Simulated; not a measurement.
# Charge state +1 of V_S in ZnS (F-43m), part 2 of 2

Aim: the structure, spin and electronic states of V_S in ZnS (F-43m) with charge +1. The model is a cell of 54 host atoms with 1 S taken out.

Plane-wave PAW DFT, r2SCAN; relaxation and single points of a defect supercell at fixed charge in a uniform background.

So far: The starting structure; Geometry, r2SCAN.

## (3) Single point

Level of this step: plane-wave PAW DFT, r2SCAN; single point of a charged defect supercell on the structure relaxed with r2SCAN; PAW set soft_1.

The relaxed structure is kept and the sampling changed to a 2×2×2 shifted mesh. This run also reports how far each state near the gap is spread, and the spin density at the nuclei.

The sampling is now a 2×2×2 shifted mesh.

Input file qp1_M1.point/input.yaml:

```yaml
crystal:
  checkpoint: "../qp1_M1.relax.run"
  host: checkpoint
total_charge: 1
basis:
  ecutwfc: 500
  xc_grid: 2
hamiltonian:
  xc: r2scan
  pseudopotentials: { kind: paw, paw: { folder: soft_1 } }
kpoints:
  mp_grid: { grid: [2, 2, 2], shift: [0.5, 0.5, 0.5] }
magnetization:
  spin_polarized: true
  initial_magnetization: 1
  spin_locking: { lock_magnetization: hard }
scf:
  occupations: { method: fermi_dirac, width: 0.01 }
  max_iter: 60
output:
  forces: true
  eigenvalues: true
  charged_corrections:
    epsilon: 6.09
    static_epsilon: 9.21
    defect_position: [0.25, 0.583333, 0.583333]
  eigenstates: { localisation: true }
  populations: true
  efg: {}
  band_densities: [{ bands: [v1, v1] }, { bands: [c1, c1] }]
  write_density: true
  write_potential: true
  volumetric_format: npy
checkpoint:
  read: "../qp1_M1.relax.run"
  write: "../qp1_M1.point.run"
  compress: false
  write_wavefunctions: false
  write_every: 100000
```

Run with:

```bash
$ dft run input.yaml --threads 8 --pin off --max-ram 15073MiB --backend cpu --events-out ev --progress --plain --runs-dir out
```

Numbers of over 12 decimals in the logs are rounded to 6 here.

Log:

```text
[...]
crystal.checkpoint: the structure is that of <dir>, a `relax` run, at its step 6: its result, under r2scan at a charge of 1 e; 53 atoms read, 0 with a starting moment; crystal.structure_sha256 for this input is
[...]
Crystal: 53 atoms, lattice volume = 1057.178 Å³
Basis set: ecut = 500 eV, 26813 PW (Γ), exchange–correlation on 180×180×180 points (8 copies of the dense FFT grid, shifted against one another)
Bands: 293, of which v1, the nominal top of the filled ones, is band 240 counted from 1 (239 counted from 0)
Symmetry: 1 space group operations
[...]
k-points: 4 of 8 (time reversal used)
[...]
Stability of the state it starts from, as read at its close in the collinear treatment: not read, because the mixer in use, unlike msr1, does not test its closes by its own steps (another_mixer); its run was given moments
Starting moments: Σ|m| = 1 μB on 53 of 53 sites; this step starts from the density that it was given
[...]
SCF iter  12: F=-113399.698353 eV  HF=-113399.698353 eV  |F-HF|=1.11e-9  |Δ(HF+E_count)|=   1.18e-8  Δρ=8.10e-7 (↑7.84e-7 ↓8.10e-7)  dr2=2.12e-8  dr2_τ=5.15e-11  dr2_m=1.38e-10  M=1.000 μB ∫|m|=1.056 μB  ethr=8.71e-12  ⟨swp⟩=8.0  Hψ=13975  notcnv=0
SCF 1 converged in 12 iterations: F = -113399.698353 eV  dr2 = 2.12e-8
[...]
this state was not tested for a lower state beside it, because the mixer in use, unlike msr1, does not test its closes by its own steps (another_mixer; see scf.mixing.algorithm and scf.lower_state_search)
SCF converged after 12 iterations
Magnetization: 1.0000 μB (240.0000 up, 239.0000 down)
Absolute magnetization: 1.0676 μB (∫|ρ↑−ρ↓|, with the PAW one-centre terms)
[...]
Per-site moments (μB) at R_I (Å): [(5.699046921821037e-6, 0.958613), (0.000490367, 0.957418), (-7.211829577789343e-5, 0.953545), [... 50 left out ...]
Free energy (F): -113399.698353 eV
[...]
Internal energy: -113399.698353 eV  (E = F + TS)
E sigma→0 (E₀):  -113399.698353 eV
Fermi energy:    7.041060 (↑ 7.681041, ↓ 6.266693) eV
[...]
--- Forces (eV/Å), atoms counted from 1 ---
  atom   1  Zn     0.02298887     0.02255340     0.02115111
  atom   2  S     -0.02143960    -0.02448203    -0.02535128
  [... 3 atoms left out ...]
  atom   6  S      0.02531317    -0.01493646    -0.04020904
  [... 6 atoms left out ...]
  atom  13  S      0.02584280    -0.04200447    -0.01254088
  [... 2 atoms left out ...]
  atom  16  Zn    -0.01198215     0.02203499     0.01979630
  [... 4 atoms left out ...]
  atom  21  S     -0.04115160    -0.01294041     0.02733684
  [... 3 atoms left out ...]
  atom  25  S     -0.04138520     0.02775437    -0.01358375
  [... 2 atoms left out ...]
  atom  28  Zn     0.02330175    -0.01102497     0.02187898
  [... 3 atoms left out ...]
  atom  32  Zn     0.02254464     0.02103806    -0.01109375
  [... 1 atom left out ...]
  atom  34  Zn    -0.03672105    -0.03768228    -0.03776131
  [... 12 atoms left out ...]
  atom  47  S     -0.01351694     0.02805403    -0.04194042
  [... 3 atoms left out ...]
  atom  51  S     -0.01279333    -0.04327685     0.02544330
  [... 2 atoms left out ...]
  max |Σ_I F_I| component: 2.16e-4 eV/Å
--- PAW observables at the nuclei: V_zz in 10²¹ V/m², potentials from the cell's mean, atoms counted from 1 ---
  [... 10 lines on atoms farther from the defect left out ...]
  atom   6  S  V_zz =    +1.600849   η = 0.2993   by run symmetry: allowed
            electrostatic potential = -1632.359451 V   contact ρ = 19865.856244 e/Å³   contact ρ_s (e/Å³): all electrons +0.196306, valence +0.190390
  [... 12 lines on atoms farther from the defect left out ...]
  atom  13  S  V_zz =    +1.609253   η = 0.3017   by run symmetry: allowed
[...]
atom  16  Zn V_zz =   +10.572195   η = 0.0273   by run symmetry: allowed
[...]
atom  21  S  V_zz =    +1.600833   η = 0.3008   by run symmetry: allowed
[...]
atom  25  S  V_zz =    +1.600069   η = 0.3092   by run symmetry: allowed
[...]
atom  28  Zn V_zz =   +10.388355   η = 0.0286   by run symmetry: allowed
[...]
atom  32  Zn V_zz =   +10.464784   η = 0.0282   by run symmetry: allowed
[...]
atom  34  Zn V_zz =   +12.281922   η = 0.0009   by run symmetry: allowed
[...]
atom  47  S  V_zz =    +1.603938   η = 0.3153   by run symmetry: allowed
[...]
atom  51  S  V_zz =    +1.606953   η = 0.3172   by run symmetry: allowed
[...]
--- Charged-cell corrections in eV (Makov–Payne, q = +1.000 e, ε = 6.090 of the electrons, 9.210 with the ions) ---
[...]
E_corr1          = +0.335193  (monopole, q²α_M/2εL)
  F Makov-Payne    = n/a  (the rows are of the electrons' constant alone; dft place-levels tells what screens the charge)
[...]
--- Band table (eV; the first three rows and the last of 8) ---
[...]
[... further k-points left out ...]
--- Löwdin populations: 53 sites ---
  site symbol       q [e]    m [muB]
     0     Zn     10.6706    -0.0000
     1      S      7.1248     0.0004
  [... 3 atoms left out ...]
     5      S      7.1180     0.0178
  [... 6 atoms left out ...]
    12      S      7.1181     0.0176
  [... 2 atoms left out ...]
    15     Zn     10.7804     0.1038
  [... 4 atoms left out ...]
    20      S      7.1180     0.0178
  [... 3 atoms left out ...]
    24      S      7.1180     0.0176
  [... 2 atoms left out ...]
    27     Zn     10.7834     0.1080
  [... 3 atoms left out ...]
    31     Zn     10.7822     0.1062
  [... 1 atom left out ...]
    33     Zn     10.7556     0.0695
  [... 12 atoms left out ...]
    46      S      7.1179     0.0173
  [... 3 atoms left out ...]
    50      S      7.1179     0.0173
  [... 2 atoms left out ...]
  spilling = 0.011056 (of n_electrons = 479.000000)
--- Band densities, each state counted as filled ---
  window                                       electrons  max residual (eV)  cut levels
  bands: [v1, v1]                    1.000000 + 1.000000             2.3e-4           0
  bands: [c1, c1]                    1.000000 + 1.000000             2.7e-4           0
```

Run time: 3.6 min. Hardware: 8 threads of Arm Neoverse V2, shared host; peak memory 13 GiB; 26 min of CPU time.

Reading the cycles: dr2 is the Hartree energy of the density residual (eV), the measure of convergence; HF is the Harris–Foulkes estimate of the energy, which meets the free energy F at convergence.

Under r2SCAN at a 2×2×2 shifted mesh the largest force component on this structure is 0.05 eV/Å.

States next to the filling edge at the first k-point, on the run's own zero (eigenstates.tsv). The participation number counts the atoms that a state is spread over, of 53; bands count from 0.

| spin | band | energy (eV) | occupation | participation | largest share on | share |
| --- | --- | --- | --- | --- | --- | --- |
| down | 233 | 4.691 | 1.00 | 37.8 | S6 | 0.04 |
| down | 234 | 4.797 | 1.00 | 36.7 | S35 | 0.05 |
| down | 235 | 4.866 | 1.00 | 39.5 | S23 | 0.04 |
| down | 236 | 4.866 | 1.00 | 39.4 | S35 | 0.04 |
| down | 237 | 5.272 | 1.00 | 36.1 | S49 | 0.04 |
| down | 238 | 5.272 | 1.00 | 36.1 | S19 | 0.04 |
| down | 239 | 7.255 | 0.00 | 10.4 | Zn28 | 0.16 |
| down | 240 | 8.689 | 0.00 | 48.5 | Zn34 | 0.04 |
| down | 241 | 9.160 | 0.00 | 14.5 | Zn34 | 0.23 |
| down | 242 | 9.344 | 0.00 | 45.7 | Zn22 | 0.04 |
| down | 243 | 9.471 | 0.00 | 12.7 | Zn28 | 0.23 |
| up | 234 | 4.785 | 1.00 | 35.7 | S35 | 0.05 |
| up | 235 | 4.858 | 1.00 | 39.4 | S23 | 0.04 |
| up | 236 | 4.858 | 1.00 | 39.4 | S35 | 0.04 |
| up | 237 | 5.265 | 1.00 | 35.8 | S49 | 0.04 |
| up | 238 | 5.265 | 1.00 | 35.8 | S19 | 0.04 |
| up | 239 | 6.463 | 1.00 | 9.3 | Zn28 | 0.17 |
| up | 240 | 8.620 | 0.00 | 43.2 | Zn34 | 0.07 |
| up | 241 | 9.004 | 0.00 | 11.7 | Zn34 | 0.26 |
| up | 242 | 9.221 | 0.00 | 8.4 | Zn28 | 0.28 |
| up | 243 | 9.227 | 0.00 | 8.4 | Zn16 | 0.28 |
| up | 244 | 9.330 | 0.00 | 45.4 | Zn22 | 0.04 |

Under r2SCAN at the first k-point of a 2×2×2 shifted mesh, the highest filled state is spin up, spread over 9 of 53 atoms, and the lowest empty one, 0.79 eV above it, is spin down, spread over 10 of 53 atoms.

Valence electrons by atom (Löwdin), nearest atoms first, with the excess over far atoms of the same element, which can also hold differences between inequivalent host sites (the log counts sites from 0):

| atom | distance from the centre (Å) | electrons | excess |
| --- | --- | --- | --- |
| Zn28 | 2.49 | 10.783 | 0.110 |
| Zn32 | 2.50 | 10.782 | 0.109 |
| Zn16 | 2.50 | 10.780 | 0.107 |
| Zn34 | 2.61 | 10.756 | 0.082 |
| S6 | 3.80 | 7.118 | -0.007 |
| S47 | 3.80 | 7.118 | -0.007 |
| S21 | 3.80 | 7.118 | -0.007 |
| S51 | 3.80 | 7.118 | -0.007 |

The atoms' spheres hold 0.25 of the 1 μB, none over 0.03 μB.

Isotropic hyperfine couplings from the contact spin densities (Fermi contact term with core polarisation, no dipolar part), the largest:

| atom | isotope | distance from the centre (Å) | contact spin density (e/Å³) | A (MHz) |
| --- | --- | --- | --- | --- |
| Zn28 | 67Zn | 2.49 | 1.94 | 80.7 |
| Zn32 | 67Zn | 2.50 | 1.89 | 78.7 |
| Zn16 | 67Zn | 2.50 | 1.83 | 76.0 |
| Zn34 | 67Zn | 2.61 | 1.03 | 42.9 |
| Zn22 | 67Zn | 5.87 | 0.298 | 12.4 |
| Zn30 | 67Zn | 5.87 | 0.297 | 12.3 |
| Zn52 | 67Zn | 5.87 | 0.296 | 12.3 |
| Zn18 | 67Zn | 5.87 | 0.288 | 12.0 |
| Zn40 | 67Zn | 5.87 | 0.287 | 11.9 |
| Zn48 | 67Zn | 5.87 | 0.286 | 11.9 |

Spin density in the ac plane at fractional y = 0.583, through the centre, with atoms of S within 0.45 Å of it.

Ten even steps from '0' (-0.04 × 1e-2 e/Å³) to '9' (2.99 × 1e-2 e/Å³), each cell a mean:
```
00000001210000000000000000132000
00000000000000000000000000001001
00000001110000000000000000000122
00000000111000000000000000000121
00000000000000000000000000000000
12222222111000000000000000000000
24555444443210000000000000000000
25788776666421000000000000000100
13699998877642001100110011100210
01368999987642100100221011221121
00124789998642100110121000122012
00002468999742100000000000001001
00000135899853100000000000000000
00000012589863100000000000000000
00000000146653100000000000000000
00000000002222000000000000000000
00000012100000001210000000000000
00000000121000001210000000000000
00000012101000000101210000000000
00000012310000000000221000000000
00000001110000000000111000000000
00000000110000000000001000000000
00000000100000000000000001100000
00000011110000000000000001221000
```
Columns run along a (11.4 Å), rows up along c (11.4 Å). Atoms in or near the plane, at fractional coordinates: S at (0.25, 0.25), S at (0.25, 0.92), S at (0.58, 0.25), S at (0.59, 0.58), S at (0.58, 0.92), S at (0.92, 0.25), S at (0.92, 0.58), S at (0.92, 0.92).

Electrostatic potential energy in the ac plane at fractional y = 0.583, through the centre, with atoms of S within 0.45 Å of it. With pseudopotentials it is smooth inside the atoms' cores, unlike the true potential.

Values in eV, 13 rows by 16 columns, each cell a mean:
```
  3   5   0 -31 -22   2   3   5 -23 -27  -5   3   5 -10 -30 -14
  2   9   8 -13 -29  -7   9   9  -3 -26 -21   7  10   5 -21 -29
  6  10  11   9   4   4   8  10  10   6   3   8  10  10   7   2
 -5   6  10  10   8  -1  -1   7   8   7  -3  -5   7   8   7   0
  0   5   9  11  10   7   3   4 -15 -17   0  -4   4  -7 -21  -4
  3   9  10  11  11  10  10   8 -13 -30 -21   7   8  -2 -29 -30
  5  10  11  10  10  10  10  11   9  -3  -5   7  10  10   2  -8
 -1   7  10  10   7   3   6  10  10   8   1   2   9  10   9   3
 -8   0   3  -9   0  -3  -5   5  -6  -4   0  -8   4  -1  -7   2
  5   7   2 -30 -29  -2   5   6 -21 -30 -13   6   7  -8 -31 -23
  3  10  10  -2 -19  -4   9  10   5 -15 -13   7  10   8  -9 -19
  4   9  10  10   6   3   8  10  10   8   3   6  10  10   9   4
-11   2   6   3   5  -9  -5   7   4   5  -3 -11   5   5   4   3
```
Columns run along a (11.4 Å; values clipped at the 3rd and 97th percentile), rows up along c (11.4 Å). Atoms in or near the plane, at fractional coordinates: S at (0.25, 0.25), S at (0.25, 0.92), S at (0.58, 0.25), S at (0.59, 0.58), S at (0.58, 0.92), S at (0.92, 0.25), S at (0.92, 0.58), S at (0.92, 0.92).

Valence density in the ac plane at fractional y = 0.583, through the centre, with atoms of S within 0.45 Å of it. It is the smooth field of the valence electrons, not physical close to the nuclei.

Ten even steps from '_' (0.0 e/Å³) to '@' (1.1 e/Å³), each cell a mean:
```
::::::::--##@@@@@@##--::::::::==%%@@@@%%**--::::::--++@@@@@@%%++
==......::**@@++==@@##::......--%%@@==**@@++::......==@@##==##%%
++::______::**%%**%%%%==..____..--####**@@##--..____..++%%####@@
++::________::++%%@@##==..______..::**%%@@**--..______..==##@@%%
--..__________..::====--..__________..--====::..________..::====
::..______________..::::::..__________..::--::..__________..::--
==--..______________::----::............::====::............::--
==--::________________::----::--==++==--::==++==::::--==++==----
::::..__________________....::==%%@@@@%%++--::::::--++@@@@@@%%==
==..________________________..--##@@==**@@++::......==@@##==%%%%
++::__________________________..--####**@@##--..____..++%%**##@@
++::____________________________..--**@@@@**--..______..==##@@@@
--..________________________________..--====::..__________::--==
::..________________....______________..::::::..____________..::
==--::..............::--::..............::====::..............--
==++--::--==++++--::--====--::--==++==--::--++==::::--++++==----
----::::==##@@@@@@##----------==%%@@@@%%**--::::::--**@@@@@@%%==
==......::**@@++==@@##--......--%%@@==**@@++::....::==@@##--%%%%
++::______::**%%**%%%%==..____..--####**@@##::..____..++%%**##@@
++::________::++%%@@##--..______..::**%%@@**--..______..==##@@%%
--..__________..::====::..__________..--==--::..________..::====
::..____________..::::::..____________..::--::..____________..::
====::............::--++--..............::====::..............--
==++--::::==++==--::--++++--::--==++==--::==++==::::--======--::
```
Columns run along a (11.4 Å), rows up along c (11.4 Å). Atoms in or near the plane, at fractional coordinates: S at (0.25, 0.25), S at (0.25, 0.92), S at (0.58, 0.25), S at (0.59, 0.58), S at (0.58, 0.92), S at (0.92, 0.25), S at (0.92, 0.58), S at (0.92, 0.92).

From the caveats of place-levels on the r2SCAN run of this state at a 2×2×2 shifted mesh, each cut to its opening words:

- charge +1 (1 μB): its alignment with the host at atomic sites is doubtful: the mean over the far sites moves by -0.0653 eV from their farther parts to their nearer, more than [...]
- charge +1 (1 μB): flagged: stability check not made

## (4) Summary of results

| Item | Value |
| --- | --- |
| charge | +1 |
| total moment | 1.00 μB, locked in the input |
| energy gained in the first finished relaxation of this state as set up | 0.90 eV, from the randomly displaced start |
| largest displacement from the ideal sites | 0.28 Å |
| atoms nearest to the centre | Zn 2.49, Zn 2.50, Zn 2.50, Zn 2.61, S 3.80, S 3.80, S 3.80, S 3.80, S 3.80, S 3.80, S 3.81, S 3.81, S 3.81, S 3.82 Å |
| highest filled state at the first k-point | spin up, spread over 9 of 53 atoms |
| lowest empty state at the first k-point | 0.79 eV above it, spin down, spread over 10 of 53 atoms |
| largest contact hyperfine coupling | 81 MHz (67Zn, Zn28) |

At charge +1 the cell relaxes by 0.90 eV from its start (a figure that depends in part on that start) in its first finished relaxation; after the last one (r2SCAN) atoms stand up to 0.28 Å from the ideal sites; at the first k-point the highest filled state is spread over 9 of 53 atoms and the lowest empty one lies 0.79 eV above it. place-levels (r2SCAN) holds charge +1 at 1 μB, and puts (+2/+1) at 1.58 eV (no change of the lowest state) and (+1/0) at 0.90 eV (no change of the lowest state) above the valence top, with a gap of 2.70 eV. The energy fell by 0.904 eV from the randomly displaced start; against the sites as typed, Zn34 ends farthest off, by 0.28 Å, once the mean shift is taken out. Against a neutral run at the same places, place-levels reads the difference in charge as narrow (0.52 Å where it is widest against the cell, wide from 1.62 Å); the carrier so read can be that of either run. Keep in mind: r2SCAN makes the gap too small and tends to spread out bound carriers.

[Logs are printed without paths, hosts, clocks, repeated set-up lines and the standing remarks that a program may print on its own settings, such as how far it seeks lower states.]

[Hosts, paths, dates, database ids (printed as entryN), source tags and the programs' standing remarks are cut or masked in the printed files.]

[A defect's name tells the site on which it was built; relaxed atoms can leave that site.]

[For some hosts the program warned that the k-mesh of the response run may be too coarse for force constants and the static dielectric constant; such warnings are not shown here.]
